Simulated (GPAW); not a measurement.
# How little is enough? Convergence of the optics of KTaO3

Aim: the k-mesh of the sum at mesh points that the static response and the spectrum of KTaO3 need.

Program: GPAW 26.7.0. Level of theory: DFT, PBE, plane-wave PAW (GPAW data sets), scalar-relativistic, RPA, optical limit. Results are calculated unless marked as measured.

### Step 1. The starting structure

It takes space group Pm-3m (No. 221, cubic). Conventional cell: a = 3.988 Å, b = 3.988 Å, c = 3.988 Å, α = 90.00°, β = 90.00°, γ = 90.00°. Nearest to Ta lie 6 O at 1.99 Å. Nearest to K lie 12 O at 2.82 Å. Nearest to O lie 2 Ta at 1.99 Å and 4 K at 2.82 Å. Farther neighbours and most contacts between anions are not listed.

### Step 2. Ground state

The self-consistent density comes first; it also tells whether there is a gap, which decides the occupations and the need for a Drude term.

gs.py

```python
from ase import Atoms
from ase.dft.bandgap import bandgap
from gpaw import GPAW, PW, FermiDirac

atoms = Atoms(['Ta', 'K', 'O', 'O', 'O'],
              cell=[[3.988300000000, 0.000000000000, 0.000000000000],
                    [0.000000000000, 3.988300000000, 0.000000000000],
                    [0.000000000000, 0.000000000000, 3.988300000000]],
              scaled_positions=[[0.000000000000, 0.000000000000, 0.000000000000],
                                [0.500000000000, 0.500000000000, 0.500000000000],
                                [0.000000000000, 0.000000000000, 0.500000000000],
                                [0.000000000000, 0.500000000000, 0.000000000000],
                                [0.500000000000, 0.000000000000, 0.000000000000]],
              pbc=[True, True, True])
atoms.calc = GPAW(mode=PW(550), xc='PBE', kpts={'size': (6, 6, 6), 'gamma': True},
                  occupations=FermiDirac(0.05), maxiter=150, txt='gs.txt')
print('energy (eV)', atoms.get_potential_energy())
print('Fermi level (eV)', atoms.calc.get_fermi_level())
print('valence electrons', atoms.calc.get_number_of_electrons())
print('gap (eV)', bandgap(atoms.calc, output=None)[0])
print('direct gap (eV)', bandgap(atoms.calc, direct=True, output=None)[0])
atoms.calc.write('gs.gpw')
```

Started as:

```console
$ OMP_NUM_THREADS=1 python gs.py
```

Numbers of over 12 decimals in the logs are rounded to 6 here.

Output:

```text
__  _  _
 | _ |_)|_||  |
 |__||  | ||/\| - 26.7.0

Versions:
  Python: 3.12.14
  ASE:    3.29.0
  Numpy:  2.5.5
  Scipy:  1.18.1
  Libxc:  7.0.0

Input parameters:
  mode=PW(ecut=550.0),
  kpts=MonkhorstPack(size=(6, 6, 6), gamma=True),
  maxiter=150,
  occupations=Occupations(name='fermi-dirac', width=0.05, fixmagmom=False),
  xc=XC(name='PBE')

Diagonalizing LCAO Hamiltonian
Converting LCAO to pw mode
   .---------.
[...]
|         26 |        13.486 |     0.000 |
|         27 |        13.486 |     0.000 |

Gap: 2.181 eV
Transition (v -> c):
  (s=0, k=19, n=19, [0.50, 0.50, 0.50]) -> (s=0, k=0, n=20, [0.00, 0.00, 0.00])
Direct/indirect transitions are different
Direct gap: 2.803 eV
Transition at: (s=0, k=0, n=19, [0.00, 0.00, 0.00])

--- standard output ---
energy (eV) -39.366022
Fermi level (eV) 6.454180
valence electrons 40.0
gap (eV) 2.181279
direct gap (eV) 2.803417
[key lines of the parts left out:]
Converged in 9 steps
Free energy:     -39.366022
dipole moment: (-36.847144, -36.847144, -36.847144)  # |e|*Ang
```

Run time: 17 s. Hardware: 1 thread of Arm Neoverse V2, shared host; peak memory 0.17 GiB.

There is a gap, 2.18 eV on this mesh (points off the mesh can give less), so no carriers' term is needed.

### Step 3. Bands for the response

At the fixed density, many empty bands are solved on the mesh of the response, since the spectrum sums over them.

nscf.py

```python
from ase.dft.bandgap import bandgap
from gpaw import GPAW, FermiDirac

calc = GPAW('gs.gpw').fixed_density(kpts={'size': (8, 8, 8), 'gamma': True}, nbands=62, convergence={'bands': 56},
                                    occupations=FermiDirac(0.001), txt='nscf.txt')
print('gap (eV)', bandgap(calc, output=None)[0])
print('direct gap (eV)', bandgap(calc, direct=True, output=None)[0])
print('top band over the Fermi level (eV)', min(calc.get_eigenvalues(kpt=k)[55] for k in range(len(calc.get_ibz_k_points()))) - calc.get_fermi_level())
calc.write('full.gpw', mode='all')
```

Started as:

```console
$ OMP_NUM_THREADS=1 python nscf.py
```

Output:

```text
Diagonalizing LCAO Hamiltonian
Converting LCAO to pw mode
convergence criteria:
- Maximum integral of absolute [eigenst]ate change: 4e-08 eV^2 / valence electron
maximum number of iterations: 150

SCF iterations
|iter     |      energy | eigst |  dens |
|iter:   1||             | +3.40 |       |
|iter:   2||             | +2.20 |       |
|iter:   3||             | +0.91 |       |
[...]
|iter:  11||             | -6.54 |       |
|iter:  12||             | -7.33 |       |
|iter:  13||             | -7.73c|       |
SCF steps: 13
  __  _  _
 | _ |_)|_||  |
 |__||  | ||/\| - 26.7.0

Versions:
  Python: 3.12.14
  ASE:    3.29.0
  Numpy:  2.5.5
  Scipy:  1.18.1
  Libxc:  7.0.0

Input parameters:
  mode=PW(ecut=550.0),
  convergence={'bands': 56},
  gpts=array([24, 24, 24]),
  kpts=MonkhorstPack(size=(8, 8, 8), gamma=True),
  maxiter=150,
  nbands=62,
  occupations=Occupations(name='fermi-dirac', width=0.001, fixmagmom=False),
  parallel={},
  xc=XC(name='PBE')

--- standard output ---
gap (eV) 2.181279
direct gap (eV) 2.803417
top band over the Fermi level (eV) 31.090780
```

The job ended after 77 s (1 thread; peak memory 0.25 GiB).

### Step 4. Dielectric function, RPA

Transitions between filled and empty bands, summed over the zone, give the optical response, so mesh, band count and broadening shape it.

The induced potential is part of this response.

df.py

```python
from gpaw.response.df import DielectricFunction

df = DielectricFunction('full.gpw', frequencies={'type': 'nonlinear', 'domega0': 0.03, 'omega2': 8},
                        ecut=70,
                        eta=0.12,
                        nbands=56,
                        txt='df.txt')
for direction in ['x']:
    df.get_dielectric_function(xc='RPA', direction=direction, filename=f'df_{direction}.csv')
```

Started as:

```console
$ OMP_NUM_THREADS=1 python df.py
```

Output:

```text
Using integrator: PointIntegrator
NonLinearFrequencyDescriptor(from 0.000 to 102.839 eV, 543 points)
Nonperiodic BCs:  [False False False]
Using integrator: PointIntegrator
NonLinearFrequencyDescriptor(from 0.000 to 102.839 eV, 543 points)
Nonperiodic BCs:  [False False False]

Calculating chi0 body with:
    Ground state adapter containing:
    Number of spins: 1
    Number of kpoints: 512
    Number of irreducible kpoints: 35
    Number of completely occupied states: 20
    Number of partially occupied states: 20

    Linear response parametrization:
    q_c: [0.0, 0.0, 0.0]
[...]
Calculating chi0 optical extensions with:
    Ground state adapter containing:
    Number of spins: 1
    Number of kpoints: 512
    Number of irreducible kpoints: 35
    Number of completely occupied states: 20
    Number of partially occupied states: 20

    Linear response parametrization:
    Number of frequency points: 543
    Planewave cutoff: 70.0
    Number of bands: 56
    Number of planewaves: 81
    Broadening (eta): 0.12
Integrating chi0 head and wings.

Symmetries of q_c:
    Direct symmetries (Uq -> q): 48
    Indirect symmetries (TUq -> q): 0
In total 48 allowed symmetries.

35 groups of equivalent kpoints. 93.1640625% reduction.

Integral kind: spectral function wings
```

Run time: 16 s. Hardware: 1 thread; peak memory 0.44 GiB.

The Im ε, E ∥ x has structure finer than the step of the table below, so its rows give means over 0.5 eV, whole bins alone (the curve runs from 0 to 14.0 eV). Peaks (eV: height): 3.94: 6.11, 5.12: 6.72, 5.97: 6.04, 8.21: 2.84, 10.38: 5.46.

Values under the direct gap are tails of Lorentzian lines. Table of Im ε, E ∥ x by photon energy; means over each step:

```
photon energy (eV)  Im ε, E ∥ x
               0.5       0.0142
               1.0       0.0312
               1.5       0.0560
               2.0        0.103
               2.5        0.293
               3.0         1.47
               3.5         1.92
               4.0         5.15
               4.5         2.30
               5.0         5.27
               5.5         3.73
               6.0         5.43
               6.5         2.79
               7.0         1.00
               7.5         1.43
               8.0         2.06
               8.5         2.24
               9.0         3.83
               9.5         3.89
              10.0         3.94
              10.5         4.65
              11.0         2.37
              11.5         1.70
              12.0         1.59
              12.5         1.52
              13.0         1.73
              13.5         1.85
```

### Step 5. K-mesh of the sum at mesh points

A plain sum over mesh points converges slowly, because sharp features of the joint density of states are sampled at few places.

df.py is that of step 4.

Each run of this series follows a band step on its own mesh, and only the first axis is run.

| k-mesh of the sum at mesh points | electronic dielectric constant ε∞, mean over x, y and z (by symmetry where fewer were run) | against the last (%) | curve against the last (%) | time | memory (GiB) |
| --- | --- | --- | --- | --- | --- |
| 4×4×4 | 5.095 | +7.99 | 54.4 | 30 s | 0.44 |
| 5×5×5 | 4.849 | +2.79 | 38.9 | 30 s | 0.44 |
| 6×6×6 | 4.764 | +0.98 | 32.9 | 57 s | 0.44 |
| 7×7×7 | 4.734 | +0.33 | 29.8 | 56 s | 0.44 |
| 8×8×8 | 4.723 | +0.10 | 25.6 | 94 s | 0.44 |
| 10×10×10 | 4.718 | +0.00 | 0.0 | 2.5 min | 0.45 |

The curve's departure is the area between Im ε of a run and of the last, over the area under the last, as far as both reach. Times are for 1 thread of Arm Neoverse V2, shared host, the bands' step included.

The Im ε has structure finer than the step of the table below, so its rows give means over 0.5 eV, whole bins alone (the curve runs from 0 to 14.0 eV). Peaks (eV: height): 4×4×4 3.14: 7.32, 5.22: 11.7, 6.18: 4.36, 7.61: 3.90, 8.64: 6.73, 8.96: 7.36, 10.03: 3.93; 7×7×7 3.14: 2.39, 4.11: 7.09, 5.42: 7.18, 6.12: 5.59, 8.33: 3.37, 9.22: 4.70, 10.81: 5.11; 10×10×10 3.68: 4.82, 4.65: 5.76, 5.47: 5.92, 6.12: 5.57, 10.10: 5.52, 12.10: 2.47.

The runs together. Table of Im ε by photon energy; means over each step:

```csv
photon energy (eV),4×4×4,7×7×7,10×10×10
0.5,0.0198,0.0145,0.0141
1.0,0.0448,0.0318,0.0309
1.5,0.0861,0.0575,0.0550
2.0,0.184,0.108,0.0995
2.5,0.759,0.330,0.255
3.0,5.19,1.80,1.18
3.5,2.22,1.42,3.26
4.0,1.36,4.99,2.97
4.5,1.41,3.57,4.41
5.0,6.29,3.06,3.52
5.5,6.48,5.73,4.97
6.0,3.55,4.57,5.02
6.5,2.90,2.90,2.72
7.0,1.26,1.03,1.03
7.5,2.88,1.60,1.28
8.0,1.67,1.89,1.99
8.5,4.43,2.60,2.53
9.0,6.15,3.80,3.51
9.5,3.57,3.76,4.24
10.0,3.20,3.72,5.17
10.5,2.07,3.28,3.09
11.0,1.61,3.80,2.10
11.5,1.73,1.93,1.67
12.0,1.45,1.61,2.12
12.5,1.37,1.58,1.80
13.0,1.78,1.59,1.66
13.5,2.48,1.54,1.78
```

From 6×6×6 on, the result stays within 1 % of the last run, at 38 % of its time. The curve still moves by 26 % between the last two runs.

### Step 6. Summary of results

| Property | Result |
| --- | --- |
| k-mesh of the sum at mesh points | 6×6×6 (4.764, 57 s) |

What this shows: Settings that hold the static response within 1 %: k-mesh of the sum at mesh points: 6×6×6. The cheapest run is off by 8.0 %. The other settings weren't varied here. Convergence concerns the numerics only. Excitons and phonon-assisted transitions are missing; PBE gaps are as a rule too small, which pulls the onset down and ε∞ up. Spin-orbit coupling is left out although heavy atoms are present. The sum runs over mesh points, so small or evenly spaced maxima can still be ripples of the mesh. In this version of GPAW the matrix elements of the optical limit are incomplete, which can lower ε − 1 by up to a tenth where first-row anions or d states rule, and shift it by more in d metals.

[Machine, clock and banner lines and Python warnings are left out of the logs.]

[Logs are printed without paths, hosts, clocks, repeated set-up lines and the standing remarks that a program may print on its own settings, such as how far it seeks lower states.]

[Hosts, paths, dates, database ids (printed as entryN), source tags and the programs' standing remarks are cut or masked in the printed files.]
